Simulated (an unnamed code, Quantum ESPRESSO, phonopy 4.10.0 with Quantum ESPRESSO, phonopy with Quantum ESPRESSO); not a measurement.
# NaI (Fm-3m): converging finite-displacement phonons, part 2 of 2

Wanted: convergence of finite-displacement phonons of NaI (Fm-3m).

Quantum ESPRESSO 7.5; DFT PBE, scalar-relativistic, plane waves, JTH PAW pseudopotentials (first level; the others are named where they enter).

So far, highest optical zone-centre mode (no LO-TO term) (cm⁻¹): step 5 (force constants by phonopy, cutoff 65 Ry) 104; step 7 (cutoff 20 Ry) 114.

## (10) From forces to phonons, cutoff 30 Ry

phonons.py reads:

```python
import numpy as np
import phonopy

ph = phonopy.load('phonopy_disp.yaml', produce_fc=False, is_nac=False)
f = np.load('forces.npy')
ph.forces = f - f.mean(axis=1, keepdims=True)
ph.produce_force_constants()
ph.symmetrize_force_constants()
ph.run_qpoints([[0, 0, 0]])
print('THz', np.round(ph.qpoints.frequencies[0], 3))
ph.set_irreps([0, 0, 0], degeneracy_tolerance=0.05)
ph.show_irreps()
```

The run is started by

```bash
python phonons.py
```

Output:

```text
THz [-0.     0.     0.     2.929  2.929  2.929]

-------------------------------
  Irreducible representations
-------------------------------
q-point: [0. 0. 0.]
Point group: m-3m
Point group at q-point: m-3m

Original rotation matrices:

     1         2         3         4         5         6
 --------  --------  --------  --------  --------  --------
  1  0  0  -1  0  0   1  1  1  -1 -1 -1   0  1  0   0 -1  0
  0  1  0   0 -1  0   0  0 -1   0  0  1   1  0  0  -1  0  0
  0  0  1   0  0 -1  -1  0  0   1  0  0  -1 -1 -1   1  1  1

     7         8         9        10        11        12
 --------  --------  --------  --------  --------  --------
[...]
13        14        15        16        17        18
 --------  --------  --------  --------  --------  --------
[...]
37        38        39        40        41        42
[...]
43        44        45        46        47        48
[...]
Transformation matrix:

-0.500  0.000 -0.500
 0.000  0.500  0.500
 0.500  0.500  0.000

[...]
C4        S4       C4^2       sgh       C2        sgd
[...]
C4^2       sgh       C2        sgd       C3        S6
[...]
C2        sgd       C3        S6        C4        S4
[...]
C3        S6        C2        sgd       C3        S6
[...]
C4        S4        C3        S6        C4        S4
[...]
C3        S6        C2        sgd       C3        S6
 --------  --------  --------  --------  --------  --------
[...]
C2        sgd       C3        S6        C4        S4
 --------  --------  --------  --------  --------  --------
[...]
0  0 -1   0  0  1   0  0 -1   0  0  1   0  0 -1   0  0  1
  0 -1  0   0  1  0  -1  0  0   1  0  0   0  1  0   0 -1  0

Character table:

  1 (  -0.000): T1u
    ( 3,   0.0) ( 3, 180.0) ( 1,   0.0) ( 1, 180.0) ( 1, 180.0) ( 1,   0.0)
    ( 1,   0.0) ( 1, 180.0) ( 1, 180.0) ( 1,   0.0) ( 1, 180.0) ( 1,   0.0)
    ( 1, 180.0) ( 1,   0.0) ( 1, 180.0) ( 1,   0.0) ( 0,   0.0) ( 0,   0.0)
[...]
4 (   2.929): T1u
[...]
( 0,   0.0) ( 0,   0.0) ( 1, 180.0) ( 1,   0.0) ( 0,   0.0) ( 0,   0.0)
    ( 1, 180.0) ( 1,   0.0) ( 0,   0.0) ( 0,   0.0) ( 1,   0.0) ( 1, 180.0)
```

The highest optical mode goes from 104 cm⁻¹ in the first run to 98 cm⁻¹ in the same cell.

## (11) Side by side: Quantum ESPRESSO PBE JTH PAW 65 (own cell) and Quantum ESPRESSO PBE JTH PAW 30

Numbers from this step:

```
root-mean-square difference : 6.6 cm⁻¹
largest difference          : 6.6 cm⁻¹
```

Optical modes, paired by symmetry label. Frequencies side by side, by row:

| q (reciprocal lattice) | mode | Quantum ESPRESSO PBE JTH PAW 65 (own cell) (cm⁻¹) | Quantum ESPRESSO PBE JTH PAW 30 (cm⁻¹) |
| --- | --- | --- | --- |
| 0 0 0 | 4 | 104.3 | 97.7 |
| 0 0 0 | 5 | 104.3 | 97.7 |
| 0 0 0 | 6 | 104.3 | 97.7 |

The largest difference on the solved modes is 6.6 cm⁻¹, 6.3 % of the first level's highest frequency, on a mode that goes from 104 to 98 cm⁻¹.

## (12) Forces on displaced atoms, cutoff 40 Ry

forces.py reads:

```python
import os
import numpy as np
from ase.io import read, write
from ase.calculators.espresso import Espresso, EspressoProfile
from glob import glob

def calculator(label):
    return Espresso(profile=EspressoProfile(command='mpirun -n 2 pw.x -nk 2', pseudo_dir=os.path.abspath('pseudo')), directory=label,
                    pseudopotentials={'Na': 'Na.upf', 'I': 'I.upf'}, kpts=(6, 6, 6),
                    input_data=dict(ecutwfc=40.0, ecutrho=200.0, occupations='smearing', smearing='gaussian', degauss=0.002, conv_thr=1e-10,
                                    mixing_beta=0.7, electron_maxstep=200, tprnfor=True, tstress=False))

forces = []
for name in sorted(glob('POSCAR-*')):
    atoms = read(name, format='vasp')
    atoms.calc = calculator(name.replace('POSCAR', 'disp'))
    forces.append(atoms.get_forces())
    print(name, 'energy', round(atoms.get_potential_energy(), 6), 'eV  largest force', round(float(abs(forces[-1]).max()), 5), 'eV/A', flush=True)
np.save('forces.npy', np.array(forces))
```

POSCAR reads:

```
Na I 
 1.0000000000000000
    -3.2701582999999999    0.0000000000000000    3.2701582999999994
     0.0000000000000000    3.2701582999999990    3.2701583000000003
    -3.2701582999999999    3.2701582999999976    0.0000000000000000
 Na  I  
   1   1
Direct
 -0.0000000000000000  0.0000000000000000  0.0000000000000000
  0.5000000000000000  0.5000000000000000  0.5000000000000000
```

displace.py reads:

```python
import phonopy
from phonopy.interface.calculator import read_crystal_structure, write_supercells_with_displacements

cell, info = read_crystal_structure('POSCAR', interface_mode='vasp')
ph = phonopy.Phonopy(cell, supercell_matrix=[1, 1, 1], primitive_matrix='P')
ph.generate_displacements(distance=0.02)
write_supercells_with_displacements('vasp', ph.supercell, ph.supercells_with_displacements)
ph.save('phonopy_disp.yaml')
print(len(ph.supercells_with_displacements), 'displaced supercells of', len(ph.supercell), 'atoms')
```

The run is started by

```bash
python displace.py
python forces.py
```

Output:

```text
POSCAR-001 energy -6644.274217 eV  largest force 0.00975 eV/A
POSCAR-002 energy -6644.274195 eV  largest force 0.01046 eV/A
```

Hardware: 2 MPI ranks of Arm Neoverse N1, shared host.

The largest force components lie between 0.0097 and 0.010 eV/Å.

## (13) Force constants by phonopy, cutoff 40 Ry

phonons.py is that of step 10.

The run is started by

```bash
python phonons.py
```

Output:

```text
THz [-0.     0.     0.     2.996  2.996  2.996]

-------------------------------
  Irreducible representations
-------------------------------
q-point: [0. 0. 0.]
Point group: m-3m
Point group at q-point: m-3m

Original rotation matrices:

     1         2         3         4         5         6
 --------  --------  --------  --------  --------  --------
  1  0  0  -1  0  0   1  1  1  -1 -1 -1   0  1  0   0 -1  0
  0  1  0   0 -1  0   0  0 -1   0  0  1   1  0  0  -1  0  0
  0  0  1   0  0 -1  -1  0  0   1  0  0  -1 -1 -1   1  1  1

     7         8         9        10        11        12
 --------  --------  --------  --------  --------  --------
[...]
13        14        15        16        17        18
 --------  --------  --------  --------  --------  --------
[...]
37        38        39        40        41        42
[...]
43        44        45        46        47        48
[...]
Transformation matrix:

-0.500  0.000 -0.500
 0.000  0.500  0.500
 0.500  0.500  0.000

[...]
C4        S4       C4^2       sgh       C2        sgd
[...]
C4^2       sgh       C2        sgd       C3        S6
[...]
C2        sgd       C3        S6        C4        S4
[...]
C3        S6        C2        sgd       C3        S6
[...]
C4        S4        C3        S6        C4        S4
[...]
C3        S6        C2        sgd       C3        S6
 --------  --------  --------  --------  --------  --------
[...]
C2        sgd       C3        S6        C4        S4
 --------  --------  --------  --------  --------  --------
[...]
0  0 -1   0  0  1   0  0 -1   0  0  1   0  0 -1   0  0  1
  0 -1  0   0  1  0  -1  0  0   1  0  0   0  1  0   0 -1  0

Character table:

  1 (   0.000): T1u
    ( 3,   0.0) ( 3, 180.0) ( 1,   0.0) ( 1, 180.0) ( 1, 180.0) ( 1,   0.0)
    ( 1,   0.0) ( 1, 180.0) ( 1, 180.0) ( 1,   0.0) ( 1, 180.0) ( 1,   0.0)
    ( 1, 180.0) ( 1,   0.0) ( 1, 180.0) ( 1,   0.0) ( 0,   0.0) ( 0,   0.0)
[...]
4 (   2.996): T1u
[...]
( 0,   0.0) ( 0,   0.0) ( 1, 180.0) ( 1,   0.0) ( 0,   0.0) ( 0,   0.0)
    ( 1, 180.0) ( 1,   0.0) ( 0,   0.0) ( 0,   0.0) ( 1,   0.0) ( 1, 180.0)
```

The highest optical mode goes from 104 cm⁻¹ in the first run to 100 cm⁻¹ in the same cell.

## (14) The two compared: Quantum ESPRESSO PBE JTH PAW 65 (own cell) and Quantum ESPRESSO PBE JTH PAW 40

Worked out from the results:

```yaml
root_mean_square_difference: 4.4 cm⁻¹
largest_difference: 4.4 cm⁻¹
```

Optical modes, paired by symmetry label. Frequencies side by side, by row:

| q (reciprocal lattice) | mode | Quantum ESPRESSO PBE JTH PAW 65 (own cell) (cm⁻¹) | Quantum ESPRESSO PBE JTH PAW 40 (cm⁻¹) |
| --- | --- | --- | --- |
| 0 0 0 | 4 | 104.3 | 99.9 |
| 0 0 0 | 5 | 104.3 | 99.9 |
| 0 0 0 | 6 | 104.3 | 99.9 |

The largest difference on the solved modes is 4.4 cm⁻¹, 4.2 % of the first level's highest frequency, on a mode that goes from 104 to 100 cm⁻¹.

## (15) Forces on displaced atoms, cutoff 50 Ry

Edit forces.py of step 12 so:

```diff
@@ -9,3 +9,3 @@
                     pseudopotentials={'Na': 'Na.upf', 'I': 'I.upf'}, kpts=(6, 6, 6),
-                    input_data=dict(ecutwfc=40.0, ecutrho=200.0, occupations='smearing', smearing='gaussian', degauss=0.002, conv_thr=1e-10,
+                    input_data=dict(ecutwfc=50.0, ecutrho=250.0, occupations='smearing', smearing='gaussian', degauss=0.002, conv_thr=1e-10,
                                     mixing_beta=0.7, electron_maxstep=200, tprnfor=True, tstress=False))
```

POSCAR is that of step 12.

displace.py is that of step 12.

The run is started by

```bash
python displace.py
python forces.py
```

Output:

```text
POSCAR-001 energy -6644.323668 eV  largest force 0.01044 eV/A
POSCAR-002 energy -6644.323649 eV  largest force 0.01093 eV/A
```

The largest force component is 0.011 eV/Å.

## (16) From forces to phonons, cutoff 50 Ry

phonons.py is that of step 13.

The run is started by

```bash
python phonons.py
```

Output:

```text
THz [-0.     0.     0.     3.081  3.081  3.081]

-------------------------------
  Irreducible representations
-------------------------------
q-point: [0. 0. 0.]
Point group: m-3m
Point group at q-point: m-3m

Original rotation matrices:

     1         2         3         4         5         6
 --------  --------  --------  --------  --------  --------
  1  0  0  -1  0  0   1  1  1  -1 -1 -1   0  1  0   0 -1  0
  0  1  0   0 -1  0   0  0 -1   0  0  1   1  0  0  -1  0  0
  0  0  1   0  0 -1  -1  0  0   1  0  0  -1 -1 -1   1  1  1

     7         8         9        10        11        12
 --------  --------  --------  --------  --------  --------
[...]
13        14        15        16        17        18
 --------  --------  --------  --------  --------  --------
[...]
37        38        39        40        41        42
[...]
43        44        45        46        47        48
[...]
Transformation matrix:

-0.500  0.000 -0.500
 0.000  0.500  0.500
 0.500  0.500  0.000

[...]
C4        S4       C4^2       sgh       C2        sgd
[...]
C4^2       sgh       C2        sgd       C3        S6
[...]
C2        sgd       C3        S6        C4        S4
[...]
C3        S6        C2        sgd       C3        S6
[...]
C4        S4        C3        S6        C4        S4
[...]
C3        S6        C2        sgd       C3        S6
 --------  --------  --------  --------  --------  --------
[...]
C2        sgd       C3        S6        C4        S4
 --------  --------  --------  --------  --------  --------
[...]
0  0 -1   0  0  1   0  0 -1   0  0  1   0  0 -1   0  0  1
  0 -1  0   0  1  0  -1  0  0   1  0  0   0  1  0   0 -1  0

Character table:

  1 (  -0.000): T1u
    ( 3,   0.0) ( 3, 180.0) ( 1,   0.0) ( 1, 180.0) ( 1, 180.0) ( 1,   0.0)
    ( 1,   0.0) ( 1, 180.0) ( 1, 180.0) ( 1,   0.0) ( 1, 180.0) ( 1,   0.0)
    ( 1, 180.0) ( 1,   0.0) ( 1, 180.0) ( 1,   0.0) ( 0,   0.0) ( 0,   0.0)
[...]
4 (   3.081): T1u
[...]
( 0,   0.0) ( 0,   0.0) ( 1, 180.0) ( 1,   0.0) ( 0,   0.0) ( 0,   0.0)
    ( 1, 180.0) ( 1,   0.0) ( 0,   0.0) ( 0,   0.0) ( 1,   0.0) ( 1, 180.0)
```

The highest optical mode goes from 104.3 cm⁻¹ in the first run to 102.8 cm⁻¹ in the same cell.

## (17) The two compared: Quantum ESPRESSO PBE JTH PAW 65 (own cell) and Quantum ESPRESSO PBE JTH PAW 50

Modes are paired by rank here, not by symmetry.

Numbers from this step:

| Quantity | Value |
| --- | --- |
| root-mean-square difference | 1.53 cm⁻¹ |
| largest difference | 1.53 cm⁻¹ |

Mode numbers are those of the first run; the acoustic modes at Γ are left out. Frequencies side by side, by row:

```csv
q (reciprocal lattice),mode,Quantum ESPRESSO PBE JTH PAW 65 (own cell) (cm⁻¹),Quantum ESPRESSO PBE JTH PAW 50 (cm⁻¹)
0 0 0,4,104.3,102.8
0 0 0,5,104.3,102.8
0 0 0,6,104.3,102.8
```

The largest difference on the solved modes is 1.53 cm⁻¹, 1.5 % of the first level's highest frequency.

## (18) All levels side by side

Results are set side by side.

Optical modes at the zone centre, no LO-TO term. Levels:

```
                                     level  volume (Å³/atom)  highest (cm⁻¹)  median (cm⁻¹)  lowest optical (cm⁻¹)  imaginary modes
Quantum ESPRESSO PBE JTH PAW 65 (own cell)             34.97           104.3          104.3                  104.3                0
           Quantum ESPRESSO PBE JTH PAW 20             34.97           114.4          114.4                  114.4                0
           Quantum ESPRESSO PBE JTH PAW 30             34.97            97.7           97.7                   97.7                0
           Quantum ESPRESSO PBE JTH PAW 40             34.97            99.9           99.9                   99.9                0
           Quantum ESPRESSO PBE JTH PAW 50             34.97           102.8          102.8                  102.8                0
```

The highest mode spans 97.7 to 114.4 cm⁻¹ over the rows.

## (19) What came out

| Property | Result |
| --- | --- |
| space group after relaxation | Fm-3m |
| highest and lowest optical mode, Quantum ESPRESSO PBE JTH PAW 65 (own cell) | 104 and 104 cm⁻¹ |
| highest and lowest optical mode, Quantum ESPRESSO PBE JTH PAW 20 | 114 and 114 cm⁻¹ |
| highest and lowest optical mode, Quantum ESPRESSO PBE JTH PAW 30 | 98 and 98 cm⁻¹ |
| highest and lowest optical mode, Quantum ESPRESSO PBE JTH PAW 40 | 100 and 100 cm⁻¹ |
| highest and lowest optical mode, Quantum ESPRESSO PBE JTH PAW 50 | 103 and 103 cm⁻¹ |
| highest optical zone-centre mode (no LO-TO term) (first level) | 104.3 cm⁻¹ |

In words: No other member stays within 1 cm⁻¹ of the first run. With Quantum ESPRESSO PBE the optical modes of NaI at the zone centre lie at 104 cm⁻¹, so it is stable at Γ. Without the LO-TO term the highest polar mode is the transverse one. No row of the table has an imaginary mode at the zone centre; other wavevectors were not solved. Against the first run, Quantum ESPRESSO PBE JTH PAW 50 comes nearest (1.5 cm⁻¹ at most) and Quantum ESPRESSO PBE JTH PAW 20 is farthest (10.1 cm⁻¹). The first run is the reference of this series, not a converged limit; all members share its relaxed cell. These are harmonic frequencies at zero temperature: anharmonic shifts and linewidths and thermal expansion are left out. Spin-orbit coupling is left out, which can matter for the heavy elements here.

[Host names and launcher messages were left out of these logs when they were recorded.]

[Logs are printed without paths, hosts, clocks, repeated set-up lines and the standing remarks that a program may print on its own settings, such as how far it seeks lower states.]

[Hosts, paths, dates, database ids (printed as entryN), source tags and the programs' standing remarks are cut or masked in the printed files.]
